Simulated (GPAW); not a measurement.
## Energy-loss spectra of Li at finite momentum

It takes space group Im-3m (No. 229, cubic). The conventional cell has a = 3.509 Å, b = 3.509 Å, c = 3.509 Å, α = 90.00°, β = 90.00°, γ = 90.00°. Nearest to Li lie 8 Li at 3.04 Å.

```
method                                                                                              : DFT, PBE, plane-wave PAW (GPAW data sets), scalar-relativistic, RPA, finite momentum transfer (and 3 further levels or steps)
program                                                                                             : GPAW 26.7.0
settings of one run                                                                                 : response mesh 20×20×20, line width 0.1 eV, local field cutoff 50 eV, cutoff 450 eV, momentum 0.127 Å⁻¹, RPA kernel
cost                                                                                                : 4 runs, 70 s in all on 1 thread of Arm Neoverse V2, shared host (the runs of this entry)
centre of weight of the strongest loss peak in the window (loss at finite momentum, q = 0.13 per Å) : 7.18 eV
centre of weight of the strongest loss peak in the window (loss with ALDA, q = 0.63 per Å)          : 7.95 eV
```

At q = 0.13 Å⁻¹ the loss function has distinct maxima near 6.7 eV and 7.5 eV.  Heights and fine structure depend on the k-mesh and the broadening typed.

[Machine, clock and banner lines and Python warnings are left out of the logs.]

[Logs are printed without paths, hosts, clocks, repeated set-up lines and the standing remarks that a program may print on its own settings, such as how far it seeks lower states.]

[Hosts, paths, dates, database ids (printed as entryN), source tags and the programs' standing remarks are cut or masked in the printed files.]
